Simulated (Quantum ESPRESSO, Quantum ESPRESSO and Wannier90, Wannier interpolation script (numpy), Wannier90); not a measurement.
# Ir: Hall response under strain

Aim: follow the Hall conductivities of Ir as the cell is strained.

Method: PBE, plane waves, spinors with spin–orbit coupling; Wannier interpolation, in Quantum ESPRESSO and Wannier90.

The database entry behind the starting cell differs from later determinations by our own check (0.1 to 0.3 % short, probably kX units), so it need not match the best structure at ambient conditions.

## Step 1: The structure

Symmetry: Fm-3m, No. 225, cubic system. The conventional cell has a = 3.831 Å, b = 3.831 Å, c = 3.831 Å, α = 90.00°, β = 90.00°, γ = 90.00°. Ir has 12 Ir at 2.71 Å nearest.

The cell is taken from the Crystallography Open Database. 

## Step 2: SCF on spinors, Quantum ESPRESSO

A spin Hall current needs spin–orbit coupling here, so the states are spinors from the start. The run fixes the density and the energy scale for the windows of the Wannier step.

The input, scf.in:

```
&control
  calculation = 'scf', prefix = 'w', outdir = './tmp', pseudo_dir = './pseudo'
/
&system
  ibrav = 0, nat = 1, ntyp = 1
  ecutwfc = 58
  occupations = 'smearing', smearing = 'fd', degauss = 0.003675
  nbnd = 29
  noncolin = .true., lspinorb = .true.
/
&electrons
  conv_thr = 1e-09, mixing_beta = 0.4, mixing_mode = 'plain', electron_maxstep = 100
/
CELL_PARAMETERS angstrom
 0.00000000 1.91560000 1.91560000
 1.91560000 0.00000000 1.91560000
 1.91560000 1.91560000 0.00000000
ATOMIC_SPECIES
 Ir 1.0 Ir.upf
ATOMIC_POSITIONS crystal
 Ir 0.00000000 0.00000000 0.00000000
K_POINTS automatic
 9 9 9 0 0 0
```

Started as:

```
$ OMP_NUM_THREADS=1 mpirun -n 8 pw.x -nk 8 -in scf.in > scf.out
```

Output:

```text
[excerpt: banner, timings and solver notes left out]
Program PWSCF v.7.5 starts
     bravais-lattice index     =            0
     lattice parameter (alat)  =       5.1194  a.u.
     unit-cell volume          =      94.8727 (a.u.)^3
     number of atoms/cell      =            1
     number of atomic types    =            1
     number of electrons       =        17.00
     number of Kohn-Sham states=           29
[...]
Called by electrons:
     Called by c_bands:
     Called by *egterg:
     Called by h_psi:
                                        0.00s GPU  (     169 calls)
     General routines
     Parallel routines
=------------------------------------------------------------------------------=
   JOB DONE.
=------------------------------------------------------------------------------=
=------------------------------------------------------------------------------=
   JOB DONE.
=------------------------------------------------------------------------------=
[key lines of the parts left out:]
!    total energy              =    -230.71653720 Ry
the Fermi energy is    26.1486 ev
convergence has been achieved in   7 iterations
```

It took 2.4 s on 8 MPI ranks of Intel Xeon 6975P-C (Granite Rapids), shared host; 18 s of CPU time.

This step gave:

```
Fermi energy : 26.15 eV
```

The run, held to time reversal, converged; its Fermi energy lies at 26.15 eV on this program's zero.

## Step 3: Non-self-consistent run

This interface needs every point of a uniform mesh, without symmetry, and many empty states for the outer window.

The input, nscf.in:

```
&control
  calculation = 'nscf', prefix = 'w', outdir = './tmp', pseudo_dir = './pseudo', verbosity = 'low'
/
&system
  ibrav = 0, nat = 1, ntyp = 1
  ecutwfc = 58
  occupations = 'smearing', smearing = 'fd', degauss = 0.003675
  nbnd = 46
  noncolin = .true., lspinorb = .true.
  nosym = .true., noinv = .true.
/
&electrons
  conv_thr = 1e-09, mixing_beta = 0.4, mixing_mode = 'plain', electron_maxstep = 100, diago_full_acc = .true.
/
CELL_PARAMETERS angstrom
 0.00000000 1.91560000 1.91560000
 1.91560000 0.00000000 1.91560000
 1.91560000 1.91560000 0.00000000
ATOMIC_SPECIES
 Ir 1.0 Ir.upf
ATOMIC_POSITIONS crystal
 Ir 0.00000000 0.00000000 0.00000000
K_POINTS crystal
216
 0.0000000000 0.0000000000 0.0000000000 0.00462963
 0.0000000000 0.0000000000 0.1666666667 0.00462963
 0.0000000000 0.0000000000 0.3333333333 0.00462963
 ... (the rest of the uniform mesh)
```

Started as:

```
$ OMP_NUM_THREADS=1 mpirun -n 8 pw.x -nk 8 -in nscf.in > nscf.out
```

Output:

```text
[excerpt: banner, timings and solver notes left out]
[banner, memory and clock lines left out]
     bravais-lattice index     =            0
     lattice parameter (alat)  =       5.1194  a.u.
     unit-cell volume          =      94.8727 (a.u.)^3
     number of atoms/cell      =            1
     number of atomic types    =            1
     number of electrons       =        17.00
     number of Kohn-Sham states=           46
     kinetic-energy cutoff     =      58.0000  Ry
     charge density cutoff     =     232.0000  Ry
[...]
Dense  grid:     5769 G-vectors     FFT dimensions: (  25,  25,  25)
     The potential is recalculated from file :
     ./tmp/w.save/charge-density
     Starting wfcs are   20 randomized atomic wfcs +   26 random wfcs
     Band Structure Calculation
     End of band structure calculation
     Number of k-points >= 100: set verbosity='high' to print the bands.
     the Fermi energy is    25.7630 ev
     (compare with:    26.1486 eV, computed in scf)
     XML data file, pseudopotentials, collected wavefunctions
                                        0.00s GPU  (    1106 calls)
                                        0.00s GPU  (    1106 calls)
```

It took 15 s on 8 MPI ranks; 1.9 min of CPU time.

## Step 4: The interface to Wannier90

Overlaps between neighbouring points give spreads and the position operator; the spin matrices serve the spin current.

The input, pw2wan.in:

```
&inputpp
  outdir = './tmp', prefix = 'w', seedname = 'w'
  write_mmn = .true., write_amn = .true., write_spn = .true., spn_formatted = .true.
/
```

Started as:

```
$ OMP_NUM_THREADS=1 mpirun -n 8 pw2wannier90.x -in pw2wan.in > pw2wannier90.out
```

Output:

```text
[excerpt: banner, timings and solver notes left out]
[banner, memory and clock lines left out]
     Reading nscf_save data
     ./tmp/w.save/
     IMPORTANT: XC functional enforced from input :
     Exchange-correlation= PBE
                           (   1   4   3   4   0   0   0)
     Any further DFT definition will be discarded
     Please, verify this is what you really want
     Reading collected, re-writing distributed wavefunctions
      Spin CASE ( non-collinear )
  Wannier mode is: standalone
  -----------------
  *** Reading nnkp
  -----------------
[...]
0.000000    0.000000    0.000000  1  1  1    1.000000
[... cut ...]
  *** Compute  A projections
  Number of local k points =      216
  AMN calculated
  ---------------
  *** Compute  M
  ---------------
  Number of local k points =      216
  MMN calculated
  ------------------
  *** Compute  Spin
  ------------------
  Number of local k points =      216
  SPIN calculated
  *** Orbital terms are not computed
  *** SHC terms are not computed
  ----------------
  *** Write bands
  ----------------
  *** Plot info is not printed
  *** Parity info is not printed
  ------------
  *** Stop pp
  ------------
     Internal routines:
     Internal routines:
```

Elapsed: 6.7 s, on 8 MPI ranks; 52 s of CPU time.

## Step 5: Wannier90

The subspace is chosen for smoothness across the zone with the frozen states kept; with no localisation steps the functions are the projections of the trial orbitals on that subspace.

The input, w.win:

```
num_wann = 18
num_bands = 38
exclude_bands = 1-8
dis_win_max = 69.41
dis_froz_max = 29.15
dis_num_iter = 100
dis_conv_tol = 1e-7
dis_mix_ratio = 0.8
num_iter = 0
conv_tol = 1e-6
conv_window = 4
num_print_cycles = 50
guiding_centres = true
spinors = true
spn_formatted = true
write_u_matrices = true
begin projections
f=0.000000,0.000000,0.000000:s;p;d
end projections
begin unit_cell_cart
ang
 0.00000000 1.91560000 1.91560000
 1.91560000 0.00000000 1.91560000
 1.91560000 1.91560000 0.00000000
end unit_cell_cart
begin atoms_frac
Ir 0.00000000 0.00000000 0.00000000
end atoms_frac
mp_grid = 6 6 6
begin kpoints
 0.0000000000 0.0000000000 0.0000000000
 0.0000000000 0.0000000000 0.1666666667
 0.0000000000 0.0000000000 0.3333333333
 ... (the rest of the uniform mesh)
end kpoints
```

Started as:

```
$ OMP_NUM_THREADS=1 mpirun -n 8 wannier90.x w > wannier90.out
```

Output:

```text
[excerpt: banners, tables of k-points and intermediate centres left out]
                                    SYSTEM
                                    ------
                              Lattice Vectors (Ang)
                    a_1     0.000000   1.915600   1.915600
                    a_2     1.915600   0.000000   1.915600
                    a_3     1.915600   1.915600   0.000000
                   Unit Cell Volume:      14.05868  (Ang^3)
                        Reciprocal-Space Vectors (Ang^-1)
                    b_1    -1.640005   1.640005   1.640005
[...]
 All done: wannier90 exiting
```

Hardware: 8 MPI ranks.

Numbers from this step:

| Property | Result |
| --- | --- |
| gauge-invariant spread | 14.66 Å² |
| diagonal spread | 0.003193 Å² |
| off-diagonal spread | 10.53 Å² |
| total spread | 25.19 Å² |

Interpolated by postw90 (geninterp) along a path through the zone, the model misses the run's bands near the Fermi energy by 13 meV r.m.s. (95 meV at most).

## Step 6: Berry-phase sums

Now the model is summed over the zone. Several meshes show the convergence; the finer ones use the symmetry of the state to skip equivalent points.

A script takes Wannier90's subspace and gauge as they are, with no iterations of its own, and reads the exact spin matrices. Pairs of states closer than 0.02 eV are damped in the spin and orbital sums (the key broadening serves the optics alone). Meshes are rounded to multiples of the Wannier mesh, and the results are averaged over the point group, which imposes its zeros and equalities. 

The input, berry.in:

```
seed = w
model = wannier90
reduce_mesh = true
fermi_energy = 26.14859
temperature = 300
threads = 8
electrons = 9
meshes = 42 42 42  96 96 96  144 144 144
outer_window = 14.75 69.41
frozen_window = 14.75 29.15
broadening = 0.05
```

Started as:

```
$ python berry.py berry.in
```

Output:

```text
Wannier interpolation of Berry-phase quantities

 bands 38, functions 18, k-points 216 (6 6 6), neighbours 8
 states in the outer window: 32 to 36; frozen: 10 to 12
 subspace: Omega_I = 14.6599 A^2 [...]; least singular value of the projections 8.85e-02; [...]; share on the trial orbitals 0.9891
 total spread 25.1916 A^2
   n      centre (A)                     spread (A^2)
   1    0.0000    0.0000    0.0000     1.9296
   2    0.0000    0.0000    0.0000     1.9296
   3    0.0000    0.0000    0.0000     2.1264
   4    0.0000    0.0000    0.0000     2.1264
   5    0.0000    0.0000    0.0000     2.1265
   6    0.0000    0.0000    0.0000     2.1265
[...]
sums are averaged over 96 operations of the point group (48 with time reversal)
 Fermi level of the model for 9 electrons at 300 K: 26.1836 eV (+35 meV from the typed one)
 model ready after 2 s

 anomalous Hall conductivity at the Fermi level (S/cm)
   mesh            T = 0: yz          zx          xy    |  T: yz          zx          xy       seconds   points summed
   42   42   42          0.0         0.0         0.0  |         0.0         0.0         0.0       4.3     74088
   96   96   96          0.0         0.0         0.0  |         0.0         0.0         0.0       1.9     31320
  144  144  144          0.0         0.0         0.0  |         0.0         0.0         0.0       5.2     89208
 mesh 42 42 42: spin Hall z:xy x:yz y:zx     283.1     283.1     283.1; orbital    4947.6    4947.6    4947.6; Nernst   0.000   0.000   0.000
 mesh 96 96 96: spin Hall z:xy x:yz y:zx     283.3     283.3     283.3; orbital    4945.0    4945.0    4945.0; Nernst   0.000   0.000   0.000
 mesh 144 144 144: spin Hall z:xy x:yz y:zx     285.5     285.5     285.5; orbital    4942.2    4942.2    4942.2; Nernst   0.000   0.000   0.000
 largest part removed by the averaging on the shifted mesh 42 42 42 (noise of model and mesh): ahc 0, shc 9, ohc 15

 at the Fermi level, T = 300 K: states below 9.000, density of states 0.894 /eV a cell
[...]
plasma energies xx yy zz (eV):   10.015   10.015   10.015
[...]
spin Hall conductivity ((hbar/e) S/cm); rows current, columns field
   x         0.0        0.0        0.0
             0.0        0.0      285.5
             0.0     -285.5        0.0
   y         0.0        0.0     -285.5
             0.0        0.0        0.0
           285.5        0.0        0.0
   z         0.0      285.5        0.0
          -285.5        0.0        0.0
             0.0        0.0        0.0
 orbital (atom-centred) Hall conductivity ((hbar/e) S/cm); rows current, columns field
   x         0.0        0.0        0.0
             0.0        0.0     4942.2
             0.0    -4942.2        0.0
   y         0.0        0.0    -4942.2
             0.0        0.0        0.0
          4942.2        0.0        0.0
   z         0.0     4942.2        0.0
         -4942.2        0.0        0.0
             0.0        0.0        0.0
[...]
done after 14 s
```

Elapsed: 14 s, on 8 threads; peak memory 0.27 GiB; 98 s of CPU time.

Counting electrons on the dense mesh moves the Fermi energy by +35 meV from the typed one; the mesh and smearing of the self-consistent run and the miss of the model all enter. All sums of the script use the moved value.

The model follows the run's bands within 1.5 eV of the Fermi energy to 13 meV r.m.s. and 95 meV at worst, inside the 50 and 400 meV that were set as limits.

On the meshes from coarse to fine the spin Hall component z:xy at 300 K reads 283, 283 and 286 (hbar/e) S/cm. The last step changes it by under 1 %, so at the Fermi energy the sum has settled for this model.

T = 300 K, mesh [144, 144, 144]. Spin Hall conductivity, z:xy = x:yz = y:zx against shift of the Fermi energy, zero at the neutral filling:

```tsv
shift of the Fermi energy (eV)	spin Hall conductivity, z:xy = x:yz = y:zx ((hbar/e) S/cm)
-1.50	-516
-1.35	-618
-1.20	-705
-1.05	-533
-0.95	-426
-0.80	-329
-0.65	-242
-0.50	-149
-0.35	-44.1
-0.20	79.1
-0.05	228
0.00	286
0.05	345
0.20	546
0.35	756
0.50	975
0.65	1256
0.80	1723
0.95	1974
1.05	1971
1.20	1858
1.35	1667
1.50	1484
```

## Step 7: The state with spin–orbit coupling, Quantum ESPRESSO

The cell is changed (axial strain -0.040, counted from the unstrained cell), and the chain is run anew.

The cell differs from the one that the last finished run ended in (a 2.709 → 2.684 Å, b 2.709 → 2.684 Å, c 2.709 → 2.765 Å, α 60.0 → 59.0°, β 60.0 → 59.0°, γ 60.0 → 62.0°).

scf.in: that of step 2 with these lines changed.

```diff
@@ -14,5 +14,5 @@
 CELL_PARAMETERS angstrom
- 0.00000000 1.91560000 1.91560000
- 1.91560000 0.00000000 1.91560000
- 1.91560000 1.91560000 0.00000000
+ 0.00000000 1.95510106 1.83897600
+ 1.95510106 0.00000000 1.83897600
+ 1.95510106 1.95510106 0.00000000
 ATOMIC_SPECIES
```

Started as:

```
$ OMP_NUM_THREADS=1 mpirun -n 8 pw.x -nk 8 -in scf.in > scf.out
```

Output:

```text
[excerpt: banner, timings and solver notes left out]
[banner, memory and clock lines left out]
     bravais-lattice index     =            0
     lattice parameter (alat)  =       5.0722  a.u.
     unit-cell volume          =      94.8727 (a.u.)^3
     number of atoms/cell      =            1
     number of atomic types    =            1
     number of electrons       =        17.00
     number of Kohn-Sham states=           29
[...]
The total energy is F=E-TS. E is the sum of the following terms:
     one-electron contribution =     -32.82726405 Ry
     hartree contribution      =      29.00561989 Ry
     xc contribution           =     -43.88181785 Ry
     ewald contribution        =    -183.00960865 Ry
     convergence has been achieved in   8 iterations
     XML data file, charge density, pseudopotentials, collected wavefunctions
                                        0.00s GPU  (     349 calls)
                                        0.00s GPU  (     349 calls)
[key lines of the parts left out:]
!    total energy              =    -230.71330421 Ry
the Fermi energy is    26.1411 ev
```

Elapsed: 4.2 s, on 8 MPI ranks.

This step gave:

| Quantity | Value |
| --- | --- |
| Fermi energy | 26.14 eV |

The run, held to time reversal, converged; its Fermi energy lies at 26.14 eV on this program's zero.

## Step 8: Wannier90

Wannier90 is run for this member, with no localisation steps.

w.win: that of step 5 with these lines changed.

```diff
@@ -4,3 +4,3 @@
 dis_win_max = 69.41
-dis_froz_max = 29.15
+dis_froz_max = 29.14
 dis_num_iter = 100
@@ -21,5 +21,5 @@
 ang
- 0.00000000 1.91560000 1.91560000
- 1.91560000 0.00000000 1.91560000
- 1.91560000 1.91560000 0.00000000
+ 0.00000000 1.95510106 1.83897600
+ 1.95510106 0.00000000 1.83897600
+ 1.95510106 1.95510106 0.00000000
 end unit_cell_cart
```

Started as:

```
$ OMP_NUM_THREADS=1 mpirun -n 8 wannier90.x w > wannier90.out
```

Output:

```text
[excerpt: banners, tables of k-points and intermediate centres left out]
                                    SYSTEM
                                    ------
                              Lattice Vectors (Ang)
                    a_1     0.000000   1.955101   1.838976
                    a_2     1.955101   0.000000   1.838976
                    a_3     1.955101   1.955101   0.000000
                   Unit Cell Volume:      14.05868  (Ang^3)
                        Reciprocal-Space Vectors (Ang^-1)
                    b_1    -1.606870   1.606870   1.708338
[...]
 All done: wannier90 exiting
```

This step gave:

```yaml
gauge_invariant_spread: 14.56 Å²
diagonal_spread: 0.002473 Å²
off_diagonal_spread: 10.42 Å²
total_spread: 24.98 Å²
```

Interpolated by postw90 (geninterp) along a path through the zone, the model misses the run's bands near the Fermi energy by 16 meV r.m.s. (106 meV at most).

[end of part 1 of 2]

[Logs and program files are shortened in this print: banners, set-up blocks, solver, clock and traceback lines can be left out without a mark of their own.]

[Logs are printed without paths, hosts, clocks, repeated set-up lines and the standing remarks that a program may print on its own settings, such as how far it seeks lower states.]

[Hosts, paths, dates, database ids (printed as entryN), source tags and the programs' standing remarks are cut or masked in the printed files.]

[Where a cell is said to come from a database of computed structures, the database is the Materials Project.]

[Lattice constants of own cells that a recipe calls measured were typed without a cited source.]
